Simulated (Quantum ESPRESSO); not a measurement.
**Angle-resolved view of monolayer T-CdBr2, strain -3 %**

Aim: the bands that angle-resolved photoemission would see on monolayer T-CdBr2, strain -3 %, and the vacuum level. Spin–orbit coupling is left out of the bands unless a step names it.

Method: DFT, PBEsol, plane waves, ultrasoft GBRV pseudopotentials, scalar-relativistic, in Quantum ESPRESSO 7.5.

**1. Set-up**

The cell holds 3 atoms: 2 Br and 1 Cd. Its edges and angles: a = 3.832 Å, b = 3.831 Å, c = 18.112 Å, α = 90.0°, β = 90.0°, γ = 120.0°. It derives from CdBr2. How the cell was made: sheets cut from a layered crystal; 1 sheet; biaxial strain (%): -3. Regions: L1, 1 atom (1 Br); L2, 1 atom (1 Cd); L3, 1 atom (1 Br). Vacuum lies along c.

**2. Relaxing the atoms**

The cut or typed positions aren't at rest, and spectra shift with geometry, so the relaxation comes first. A dispersion term is on.

Contents of relax.in:

```
&control
  calculation = 'relax'
  prefix = 'pes'
  outdir = './tmp'
  pseudo_dir = './pp'
  tprnfor = .true.
  nstep = 45
  forc_conv_thr = 0.00117
/
&system
  ibrav = 0
  nat = 3
  ntyp = 2
  ecutwfc = 40.0
  ecutrho = 200.0
  occupations = 'smearing'
  nbnd = 21
  smearing = 'fd'
  degauss = 0.00147
  vdw_corr = 'dft-d3'
  dftd3_version = 4
/
&electrons
  conv_thr = 1.8e-08
  mixing_beta = 0.3
  electron_maxstep = 120
  mixing_mode = 'local-TF'
/
&ions
/
ATOMIC_SPECIES
Br 79.9040 br_pbesol_v1.4.uspp.F.UPF
Cd 112.4140 cd_pbesol_v1.uspp.F.UPF
CELL_PARAMETERS angstrom
 3.831500000 0.000000000 0.000000000
 -1.915750000 3.318176335 0.000000000
 0.000000000 0.000000000 18.111666667
ATOMIC_POSITIONS crystal
Br 0.333333333 0.666666667 0.585902273
Cd 0.666666667 0.333333333 0.500000000
Br 0.000000000 0.000000000 0.414097727
K_POINTS automatic
6 6 1 0 0 0
```

Started as:

```
> OMP_NUM_THREADS=1 mpirun -n 4 pw.x -nk 4 -in relax.in > relax.out
```

Output:

```text
Program PWSCF v.7.5 starts

     This program is part of the open-source Quantum ESPRESSO suite
     for quantum simulation of materials; please cite
         "P. Giannozzi et al., J. Phys.:Condens. Matter 21 395502 (2009);
         "P. Giannozzi et al., J. Phys.:Condens. Matter 29 465901 (2017);
         "P. Giannozzi et al., J. Chem. Phys. 152 154105 (2020);
          URL
     in publications or presentations arising from this work. More details at

     Parallel version (MPI & OpenMP), running on       4 processor cores
     Number of MPI processes:                 4
     Threads/MPI process:                     1

     MPI processes distributed on     1 nodes
     101679 MiB available memory on the printing compute node when the environment starts

     Current dimensions of program PWSCF are:
     Max number of different atomic species (ntypx) = 10
     Max number of k-points (npk) =  40000
     Max angular momentum in pseudopotentials (lmaxx) =  4
     Message from routine setup:
     using ibrav=0 with symmetry is DISCOURAGED, use correct ibrav instead

     K-points division:     npool     =       4
     Subspace diagonalization in iterative solution of the eigenvalue problem:
     a serial algorithm will be used

     G-vector sticks info
     --------------------
     sticks:   dense  smooth     PW     G-vecs:    dense   smooth      PW
     Sum         733     583    163                74183    53291    8565

     Using Slab Decomposition

     bravais-lattice index     =            0
     lattice parameter (alat)  =       7.2405  a.u.
     unit-cell volume          =    1553.9009 (a.u.)^3
     number of atoms/cell      =            3
     number of atomic types    =            2
     number of electrons       =        26.00
     number of Kohn-Sham states=           21
     kinetic-energy cutoff     =      40.0000  Ry
     charge density cutoff     =     200.0000  Ry
     scf convergence threshold =      1.8E-08
     mixing beta               =       0.3000
     number of iterations used =            8  local-TF  mixing
     energy convergence thresh.=      1.0E-04
     force convergence thresh. =      1.2E-03
     Exchange-correlation= SLA  PW   PSX  PSC
                           (   1   4  10   8   0   0   0)
     nstep                     =           45

     celldm(1)=   7.240486  celldm(2)=   0.000000  celldm(3)=   0.000000
     celldm(4)=   0.000000  celldm(5)=   0.000000  celldm(6)=   0.000000

     crystal axes: (cart. coord. in units of alat)
               a(1) = (   1.000000   0.000000   0.000000 )
               a(2) = (  -0.500000   0.866025   0.000000 )
               a(3) = (   0.000000   0.000000   4.727043 )

     reciprocal axes: (cart. coord. in units 2 pi/alat)
               b(1) = (  1.000000  0.577350 -0.000000 )
               b(2) = (  0.000000  1.154701  0.000000 )
               b(3) = (  0.000000 -0.000000  0.211549 )

     PseudoPot. # 1 for Br read from file:
     ./pp/br_pbesol_v1.4.uspp.F.UPF
     Pseudo is Ultrasoft + core correction, Zval =  7.0
     Generated by new atomic code, or converted to UPF format
     Using radial grid of  879 points,  6 beta functions with:
                l(1) =   0
                l(2) =   0
                l(3) =   1
                l(4) =   1
                l(5) =   2
                l(6) =   2
     Q(r) pseudized with  8 coefficients,  rinner =    1.200   1.200   1.200
                                                       1.200   1.200

     PseudoPot. # 2 for Cd read from file:
     ./pp/cd_pbesol_v1.uspp.F.UPF
     Pseudo is Ultrasoft + core correction, Zval = 12.0
     Generated by new atomic code, or converted to UPF format
     Using radial grid of  889 points,  6 beta functions with:
                l(1) =   0
                l(2) =   0
                l(3) =   1
                l(4) =   1
                l(5) =   2
                l(6) =   2
     Q(r) pseudized with  6 coefficients,  rinner =    1.000   1.000   1.000
                                                       1.000   1.000

     atomic species   valence    mass     pseudopotential
     Br                7.00    79.90400     Br( 1.00)
     Cd               12.00   112.41400     Cd( 1.00)

     12 Sym. Ops., with inversion, found ( 6 have fractional translation)

   Cartesian axes

     site n.     atom                  positions (alat units)
         1        Br     tau(   1) = (  -0.0000000   0.5773503   2.7695855  )
         2        Cd     tau(   2) = (   0.5000000   0.2886751   2.3635217  )
         3        Br     tau(   3) = (   0.0000000   0.0000000   1.9574579  )

     --------------------------------------------
     DFT-D3 Dispersion Correction (3-body terms):
     --------------------------------------------
       Reference C6 values for interpolation:

         atom   Coordination number   C6
         Br         0.000           334.26
         Br         0.997           338.48
         Cd         0.000           936.38
         Cd         1.954           526.90

       Values used:

         atom   Coordination number  R0_AB[au]  C6      C8
         Br         3.160            3.181    338.47  21401.43
         Cd         6.209            3.271    526.90  49267.81
         Br         3.160            3.181    338.47  21401.43

         Molecular C6 ( Ry / a.u.^6 ) =      3557.67

     number of k points=     7  Fermi-Dirac smearing, width (Ry)=  0.0015
                       cart. coord. in units 2pi/alat
        k(    1) = (   0.0000000   0.0000000   0.0000000), wk =   0.0555556
        k(    2) = (   0.0000000   0.1924501   0.0000000), wk =   0.3333333
        k(    3) = (   0.0000000   0.3849002   0.0000000), wk =   0.3333333
        k(    4) = (   0.0000000  -0.5773503   0.0000000), wk =   0.1666667
        k(    5) = (   0.1666667   0.2886751   0.0000000), wk =   0.3333333
        k(    6) = (   0.1666667   0.4811252   0.0000000), wk =   0.6666667
        k(    7) = (   0.3333333   0.5773503   0.0000000), wk =   0.1111111

     Dense  grid:    74183 G-vectors     FFT dimensions: (  36,  36, 160)

     Smooth grid:    53291 G-vectors     FFT dimensions: (  30,  30, 144)

     Estimated max dynamical RAM per process >     115.65 MB

     Estimated total dynamical RAM >     408.27 MB

     Initial potential from superposition of free atoms

     starting charge      25.4999, renormalised to      26.0000

     negative rho (up, down):  2.100E-02 0.000E+00
     Starting wfcs are   17 randomized atomic wfcs +    4 random wfcs

     total cpu time spent up to now is        4.0 secs

     per-process dynamical memory:    61.3 Mb

[...]
Forces acting on atoms (cartesian axes, Ry/au):

     atom    1 type  1   force =     0.00000000    0.00000000    0.00244189
     atom    2 type  2   force =     0.00000000    0.00000000    0.00000000
     atom    3 type  1   force =     0.00000000   -0.00000000   -0.00244189

     Total force =     0.003453     Total SCF correction =     0.000013
     Energy error            =      4.6E-04 Ry
     Gradient error          =      2.4E-03 Ry/Bohr

     number of scf cycles    =   5
     number of bfgs steps    =   4

     energy             old  =    -195.7281992718 Ry
     energy             new  =    -195.7286642227 Ry

     CASE: energy            _new < energy            _old

     new trust radius        =       0.0182825395 bohr
     new conv_thr            =       0.0000000004 Ry

ATOMIC_POSITIONS (crystal)
Br               0.3333333330        0.6666666670        0.5896334024
Cd               0.6666666670        0.3333333330        0.5000000000
Br               0.0000000000        0.0000000000        0.4103665976

     XML data file
     NEW-OLD atomic charge density approx. for the potential

[...]
per-process dynamical memory:    65.7 Mb

     Self-consistent Calculation

[...]
Threshold (ethr) on eigenvalues was too large:
     Diagonalizing with lowered threshold

[...]
total energy              =    -195.72870927 Ry
[...]
iteration #  3     ecut=    40.00 Ry     beta= 0.30
     Davidson diagonalization with overlap
     ethr =  2.27E-08,  avg # of iterations =  2.0

[...]
total cpu time spent up to now is       92.5 secs

     total energy              =    -195.72871020 Ry
     estimated scf accuracy    <       0.00000021 Ry

     iteration #  4     ecut=    40.00 Ry     beta= 0.30
     Davidson diagonalization with overlap
     ethr =  8.08E-10,  avg # of iterations =  5.1

     negative rho (up, down):  2.092E-02 0.000E+00

     total cpu time spent up to now is       94.2 secs

     total energy              =    -195.72871037 Ry
     estimated scf accuracy    <       0.00000007 Ry

     iteration #  5     ecut=    40.00 Ry     beta= 0.30
     Davidson diagonalization with overlap
     ethr =  2.59E-10,  avg # of iterations =  3.3

     negative rho (up, down):  2.093E-02 0.000E+00

     total cpu time spent up to now is       95.9 secs

     total energy              =    -195.72871037 Ry
     estimated scf accuracy    <       0.00000002 Ry

     iteration #  6     ecut=    40.00 Ry     beta= 0.30
     Davidson diagonalization with overlap
     ethr =  7.41E-11,  avg # of iterations =  3.3

     negative rho (up, down):  2.093E-02 0.000E+00

     total cpu time spent up to now is       97.7 secs

     total energy              =    -195.72871037 Ry
     estimated scf accuracy    <          6.2E-09 Ry

     iteration #  7     ecut=    40.00 Ry     beta= 0.30
     Davidson diagonalization with overlap
     ethr =  2.37E-11,  avg # of iterations =  3.7

     negative rho (up, down):  2.092E-02 0.000E+00

     total cpu time spent up to now is       99.5 secs

     total energy              =    -195.72871038 Ry
     estimated scf accuracy    <          3.7E-09 Ry

     iteration #  8     ecut=    40.00 Ry     beta= 0.30
     Davidson diagonalization with overlap
     ethr =  1.44E-11,  avg # of iterations =  2.9

     negative rho (up, down):  2.091E-02 0.000E+00

     total cpu time spent up to now is      100.9 secs

     total energy              =    -195.72871040 Ry
     estimated scf accuracy    <          2.1E-09 Ry

     iteration #  9     ecut=    40.00 Ry     beta= 0.30
     Davidson diagonalization with overlap
     ethr =  7.93E-12,  avg # of iterations =  4.9

     negative rho (up, down):  2.091E-02 0.000E+00

     total cpu time spent up to now is      102.5 secs

     total energy              =    -195.72871040 Ry
     estimated scf accuracy    <          7.5E-10 Ry

     iteration # 10     ecut=    40.00 Ry     beta= 0.30
     Davidson diagonalization with overlap
     ethr =  2.89E-12,  avg # of iterations =  3.1

     negative rho (up, down):  2.091E-02 0.000E+00

     total cpu time spent up to now is      103.4 secs

     End of self-consistent calculation

          k = 0.0000 0.0000 0.0000 (  6687 PWs)   bands (ev):

[...]
3.6722   4.6295   5.3734   5.3734   5.6998

          k = 0.0000 0.1925 0.0000 (  6657 PWs)   bands (ev):

[...]
3.9892   4.3367   5.2189   5.7173   5.8998

          k = 0.0000 0.3849 0.0000 (  6636 PWs)   bands (ev):

[...]
4.7774   5.3487   5.4606   5.7790   5.8832

          k = 0.0000-0.5774 0.0000 (  6660 PWs)   bands (ev):

   -16.5115 -16.4720 -10.0332 -10.0314  -9.8498  -9.6417  -9.6196  -6.8633
    -6.2705  -4.8605  -4.4777  -3.5515  -3.2594   0.6190   2.7574   4.6259
     4.7545   5.6120   6.5106   6.5584   6.8143

          k = 0.1667 0.2887 0.0000 (  6627 PWs)   bands (ev):

   -16.7515 -16.5289 -10.0335  -9.9887  -9.8438  -9.8126  -9.7352  -6.6664
    -5.0678  -4.8475  -4.1584  -3.6354  -3.4983   1.4166   3.6366   4.0112
     4.6636   4.7861   5.4243   5.5916   6.1526

          k = 0.1667 0.4811 0.0000 (  6642 PWs)   bands (ev):

   -16.5222 -16.4639 -10.0059  -9.9549  -9.8297  -9.7289  -9.6714  -6.7776
    -5.9118  -5.0398  -4.7324  -3.7592  -3.4950   1.1161   3.4534   4.4427
     5.3027   5.5044   6.0193   6.4041   6.7566

          k = 0.3333 0.5774 0.0000 (  6615 PWs)   bands (ev):

   -16.4428 -16.4428  -9.9127  -9.9127  -9.7788  -9.7788  -9.7413  -6.7071
    -5.5291  -5.5291  -5.3334  -3.7331  -3.7331   1.2700   3.9762   3.9762
     6.3209   6.4885   6.6892   6.8454   6.8454

     the Fermi energy is    -2.0795 ev

!    total energy              =    -195.72871040 Ry
     estimated scf accuracy    <          3.0E-10 Ry
     smearing contrib. (-TS)   =       0.00000000 Ry
     internal energy E=F+TS    =    -195.72871040 Ry

     The total energy is F=E-TS. E is the sum of the following terms:
     one-electron contribution =    -632.40759441 Ry
     hartree contribution      =     326.41470895 Ry
     xc contribution           =     -78.46277817 Ry
     ewald contribution        =     188.76420250 Ry
     DFT-D3 Dispersion         =      -0.03724928 Ry

     convergence has been achieved in  10 iterations

     negative rho (up, down):  2.091E-02 0.000E+00

     Forces acting on atoms (cartesian axes, Ry/au):

     atom    1 type  1   force =     0.00000000    0.00000000    0.00007193
     atom    2 type  2   force =     0.00000000    0.00000000    0.00000000
     atom    3 type  1   force =     0.00000000    0.00000000   -0.00007193

     Total force =     0.000102     Total SCF correction =     0.000047
     SCF correction compared to forces is large: reduce conv_thr to get better values
     Energy error            =      4.6E-05 Ry
     Gradient error          =      7.2E-05 Ry/Bohr

     bfgs converged in   6 scf cycles and   5 bfgs steps
     (criteria: energy <  1.0E-04 Ry, force <  1.2E-03 Ry/Bohr)

     End of BFGS Geometry Optimization

     Final energy             =    -195.7287104033 Ry

     File ./tmp/pes.bfgs deleted, as requested
Begin final coordinates

ATOMIC_POSITIONS (crystal)
Br               0.3333333330        0.6666666670        0.5896334024
Cd               0.6666666670        0.3333333330        0.5000000000
Br               0.0000000000        0.0000000000        0.4103665976
End final coordinates

     XML data file, charge density, pseudopotentials, collected wavefunctions

     Called by init_run:

     Called by electrons:

     Called by c_bands:

     Called by *egterg:

     Called by h_psi:
                                        0.00s GPU  (     712 calls)

     General routines

     Parallel routines

=------------------------------------------------------------------------------=
   JOB DONE.
=------------------------------------------------------------------------------=
```

Run time: 1.7 min. Hardware: 4 MPI ranks of Intel Xeon at 2.70GHz, shared host; 7 min of CPU time.

Relaxation path:

```tsv
step	energy less that of the first step (eV)	largest force (eV/Å)
1	0.0000	0.4519
2	-0.0078	0.3850
3	-0.0149	0.3155
4	-0.0230	0.2122
5	-0.0294	0.0628
6	-0.0300	0.0018
```

The atoms that moved most (Å):

```tsv
atom	dx	dy	dz	length
Br1	0.000	0.000	0.068	0.068
Br3	0.000	0.000	-0.068	0.068
```

Final coordinates:

```xyz
3
Lattice="3.8315 0.0000 0.0000 -1.9158 3.3182 0.0000 0.0000 0.0000 18.1117" Properties=species:S:1:pos:R:3
Br    0.0000    2.2121   10.6792
Cd    1.9158    1.1061    9.0558
Br    0.0000    0.0000    7.4324
```

Numbers from this step:

* free energy: -2663.0248 eV
* Fermi energy: -2.080 eV
* gap on the k-mesh: 3.306 eV

The relaxation ends 10.0 meV an atom lower, with a largest force of 0.0018 eV/Å.

(Continued in part 2 of 3.)

[Logs are printed without paths, hosts, clocks, repeated set-up lines and the standing remarks that a program may print on its own settings, such as how far it seeks lower states.]

[Hosts, paths, dates, database ids (printed as entryN), source tags and the programs' standing remarks are cut or masked in the printed files.]

[Maps of the electrostatic potential energy from the unnamed code leave out the sawtooth potential of an applied field or a dipole correction, so their vacuum need not be flat; work functions include it.]
